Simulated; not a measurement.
# Screening in Ge3N4 (P6_3/m), part 2 of 2

How strongly does Ge3N4 (P6_3/m) screen? Routes: perturbation theory, a sum over states and the RPA step of G0W0.

Linear response on PBE, plane waves, PAW. Known limits of the many-body steps: not at the basis limit; no spin-orbit coupling; coarse k mesh.

So far. Step 2 (Response to a homogeneous field): One over ε∞ averages 0.20, somewhat under the quarter of exact exchange in PBE0. Step 3 (Independent-particle spectrum): The sum gives ε∞ = 5.18 and 5.30 without local fields.

## 3. Independent-particle spectrum (continued)

Level of this step: independent-particle optics on PBE, plane waves, PAW.

The ε₂ has structure finer than the step of the table below, so its rows give means over 1 eV, whole bins alone (the curve runs from 0 to 25 eV). Peaks (eV: height): xx=yy 7.2: 7.15, 8.1: 7.00, 9.5: 6.31; zz 8.0: 10.8.

Independent particles, no local fields, Gaussian width 0.2 eV. ε₂ against photon energy; means over each step:

```tsv
photon energy (eV)	xx=yy	zz
1	0	0
2	4.0e-4	0.0449
3	0.329	0.674
4	1.70	0.832
5	3.63	1.76
6	3.89	4.45
7	5.51	7.12
8	6.30	9.34
9	5.69	6.15
10	5.65	5.71
11	4.68	4.71
12	4.00	3.15
13	3.19	2.84
14	2.35	2.59
15	1.94	2.15
16	1.64	1.51
17	1.11	1.00
18	0.990	0.709
19	0.738	0.603
20	0.596	0.457
21	0.478	0.375
22	0.398	0.314
23	0.352	0.332
24	0.305	0.291
```

Independent particles, no local fields, Gaussian width 0.2 eV. Loss function against photon energy; read off at these points:

```tsv
photon energy (eV)	xx=yy	zz
2.0	0	1.9e-5
3.0	0.00497	0.0187
4.0	0.0278	0.0215
5.0	0.0765	0.0278
6.0	0.0768	0.0391
7.0	0.0725	0.0778
8.0	0.111	0.0883
9.0	0.159	0.163
10.0	0.179	0.192
11.0	0.208	0.208
12.0	0.230	0.273
13.0	0.263	0.340
14.0	0.384	0.351
15.0	0.437	0.340
16.0	0.421	0.412
17.0	0.689	0.541
18.0	0.849	0.859
19.0	1.05	1.22
20.0	1.48	1.80
21.0	2.05	2.71
21.8	2.49	3.03
22.0	2.44	2.88
23.0	2.37	1.90
24.0	1.82	1.99
25.0	1.45	1.27
```

Independent particles, no local fields, Gaussian width 0.2 eV. The ε₁ by photon energy:

```tsv
photon energy (eV)	xx=yy	zz
0	5.13	5.25
1	5.21	5.34
2	5.53	5.71
3	6.56	6.15
4	7.31	6.32
5	6.03	7.90
6	6.07	9.27
7	6.79	6.38
8	3.75	2.33
9	2.33	0.731
10	0.656	0.0749
11	-0.611	-1.04
12	-0.500	-1.27
13	-1.43	-0.598
14	-0.708	-0.855
15	-0.859	-1.31
16	-1.06	-1.19
17	-0.615	-0.922
18	-0.429	-0.562
19	-0.412	-0.350
20	-0.210	-0.209
21	-0.0689	-0.0286
22	0.0689	0.104
23	0.148	0.255
24	0.273	0.249
25	0.336	0.350
```

## 4. RPA screening from the G0W0 run

G0W0 replaces the xc potential by the self-energy, built once from these orbitals. Only a window of levels is corrected, while the sums run over the empty bands that the input names.

This step: G0W0 on PBE, plane waves, PAW.

File input.yaml:

```yaml
crystal:
  lattice:
    - [8.0509314886, 0.0, 0.0]
    - [-4.0254657443, 6.9723111933, 0.0]
    - [0.0, 0.0, 3.08352139]
  atoms:
    - { symbol: Ge, position: [0.8291483, 0.2354845, 0.75] }
    - { symbol: Ge, position: [0.5936638, 0.8291483, 0.25] }
    - { symbol: Ge, position: [0.2354845, 0.4063362, 0.25] }
    - { symbol: Ge, position: [0.7645155, 0.5936638, 0.75] }
    - { symbol: Ge, position: [0.4063362, 0.1708517, 0.75] }
    - { symbol: Ge, position: [0.1708517, 0.7645155, 0.25] }
    - { symbol: "N", position: [0.66666667, 0.33333333, 0.75] }
    - { symbol: "N", position: [0.33333333, 0.66666667, 0.25] }
    - { symbol: "N", position: [0.6696316, 0.97271698, 0.75] }
    - { symbol: "N", position: [0.69691462, 0.6696316, 0.25] }
    - { symbol: "N", position: [0.97271698, 0.30308538, 0.25] }
    - { symbol: "N", position: [0.02728302, 0.69691462, 0.75] }
    - { symbol: "N", position: [0.3303684, 0.02728302, 0.25] }
    - { symbol: "N", position: [0.30308538, 0.3303684, 0.75] }
kpoints:
  mp_grid: { grid: [3, 3, 4] }
hamiltonian:
  xc: pbe
scf:
  occupations: { method: fixed }
gw:
  n_empty_bands: 795
  ecut_chi: 160.0
  qp_bands: [v4, c4]
  qp_kpoints: band_edges
  screening: { model: contour_deformation }
```

Run with:

```
$ dft run input.yaml --threads 2 --pin off --max-ram 92160MiB --backend cuda --events-out ev --progress --plain --runs-dir out --devices 1 --max-vram 13GiB  # rebuilt from the run's record
```

Numbers of over 12 decimals in the logs are rounded to 6 here.

Output:

```text
GPUs: using 1 of 1 available (devices: 1).
[...]
GPU FFT provider: cuFFT
GPU libraries: cuBLAS 13.8.2, cuFFT 12.4.0, cuSOLVER 12.3.4
Crystal: 14 atoms, lattice volume = 173.089 Å³
Basis set: ecut = 420 eV, 3377 PW (Γ)
Bands: 76, of which v1, the nominal top of the filled ones, is band 62 counted from 1 (61 counted from 0)
Symmetry: 12 space group operations
[...]
k-points: 9 of 36
[...]
0    66     12.5878    -9.5351    -4.5236   -14.6742  0.8170    13.2068    13.2032  root
[...]
8    63     12.9077   -10.9436    -4.5223   -16.1671  0.8116    13.6133    13.6088  root
     8    64     12.9077   -10.9436    -4.5223   -16.1671  0.8116    13.6133    13.6088  root
     8    65     13.9287   -10.8353    -4.6029   -16.2002  0.8052    14.6968    14.6908  root
     8    66     13.9287   -10.8353    -4.6029   -16.2002  0.8052    14.6968    14.6908  root
[key lines of the parts left out:]
SCF converged after 8 iterations
Free energy (F): -28841.831923 eV
Fermi energy:    8.881377 eV
```

Run time: 39 s. Hardware: 1 × NVIDIA H100 80GB HBM3 (shared by 6 runs) with 2 threads of AMD EPYC 7R13 (Zen 3), shared host; peak memory 2.4 GiB; 58 s of CPU time.

This step gave:

* bands summed: 857
* RPA ε∞ on this mesh (eigenvalues): 4.874, 4.874, 5.496
* plane waves in the screening matrix: 793
* G0W0 gap on the mesh: 3.639 eV
* k of the valence top: 0, 0, 0
* k of the conduction bottom: 0, 0, 0
* starting gap on the mesh: 2.161 eV
* least direct G0W0 gap on the computed points: 3.639 eV

The gap on the mesh goes from 2.16 eV to 3.64 eV, a correction of +1.48 eV. Between the two edge states, bare exchange in place of the xc potential would open the gap by 9.06 eV, and correlation takes back 7.58 eV.

Mean over the mesh in bins of 0.25 1/Å. Static inverse dielectric function, diagonal against length of q+G:

```tsv
length of q+G (Å⁻¹)	static inverse dielectric function, diagonal
0.30	0.231
0.57	0.280
0.77	0.325
1.24	0.443
1.50	0.506
1.75	0.564
2.00	0.619
2.24	0.665
2.76	0.750
3.00	0.782
3.25	0.810
3.50	0.835
3.75	0.855
4.00	0.874
4.50	0.907
4.75	0.921
5.00	0.933
5.25	0.944
5.51	0.954
6.01	0.969
6.26	0.974
6.42	0.978
```

## 5. The values together

Times are wall times on 1 × NVIDIA H100 80GB HBM3 (shared by 6 runs) with 2 threads of AMD EPYC 7R13 (Zen 3), shared host, good to a factor of about two.

```tsv
method	mesh	ε∞, low	middle	high	mean	time
perturbation theory (local fields and xc kernel)	6×6×8 (response on 432 points)	5.05	5.05	5.18	5.09	2.5 min
sum over states (no local fields)	6×6×8	5.18	5.18	5.30	5.22	2.2 min
RPA with local fields, on the GW mesh	3×3×4	4.87	4.87	5.50	5.08	39 s
```

## 6. Results

| Item | Value |
| --- | --- |
| perturbation theory (local fields and xc kernel) | 5.05, 5.05, 5.18 |
| sum over states (no local fields) | 5.18, 5.18, 5.30 |
| RPA with local fields, on the GW mesh | 4.87, 4.87, 5.50 |

**Reading.** Mean Born effective charge: Ge1 3.41, N7 -2.54, N9 -2.56 e. Distinct peaks of the ε₂ (xx=yy) stand at 7.2, 8.1 and 9.5 eV; the one at 7.2 eV is strongest. The loss function (xx=yy) has its highest peak at 21.8 eV. The sum without local fields gives 5.22 in the mean against 5.09 by perturbation theory; local fields lower ε∞ and the xc kernel gives part of it back, though the sum also carries the error of its own mesh. The RPA values on the 3×3×4 mesh average 1.00 times those of perturbation theory (means 5.08 and 5.09). Without the xc kernel RPA should lie a little lower; here the means agree. PBE usually puts the gap too low, which tends to raise ε∞. Ions are clamped, so the lattice part of the static constant is not in these numbers.

[Paths, hosts, dates, memory and timing lines, banners, echoed tables and standing remarks are left out of the program output.]

[Logs are printed without paths, hosts, clocks, repeated set-up lines and the standing remarks that a program may print on its own settings, such as how far it seeks lower states.]

[Runs of the session that timed out or met a known fault of the program may be left out.]

[Cells called generated may have been cut or substituted from an entry of the Crystallography Open Database or the Materials Project.]

[Hosts, paths, dates, database ids (printed as entryN), source tags and the programs' standing remarks are cut or masked in the printed files.]
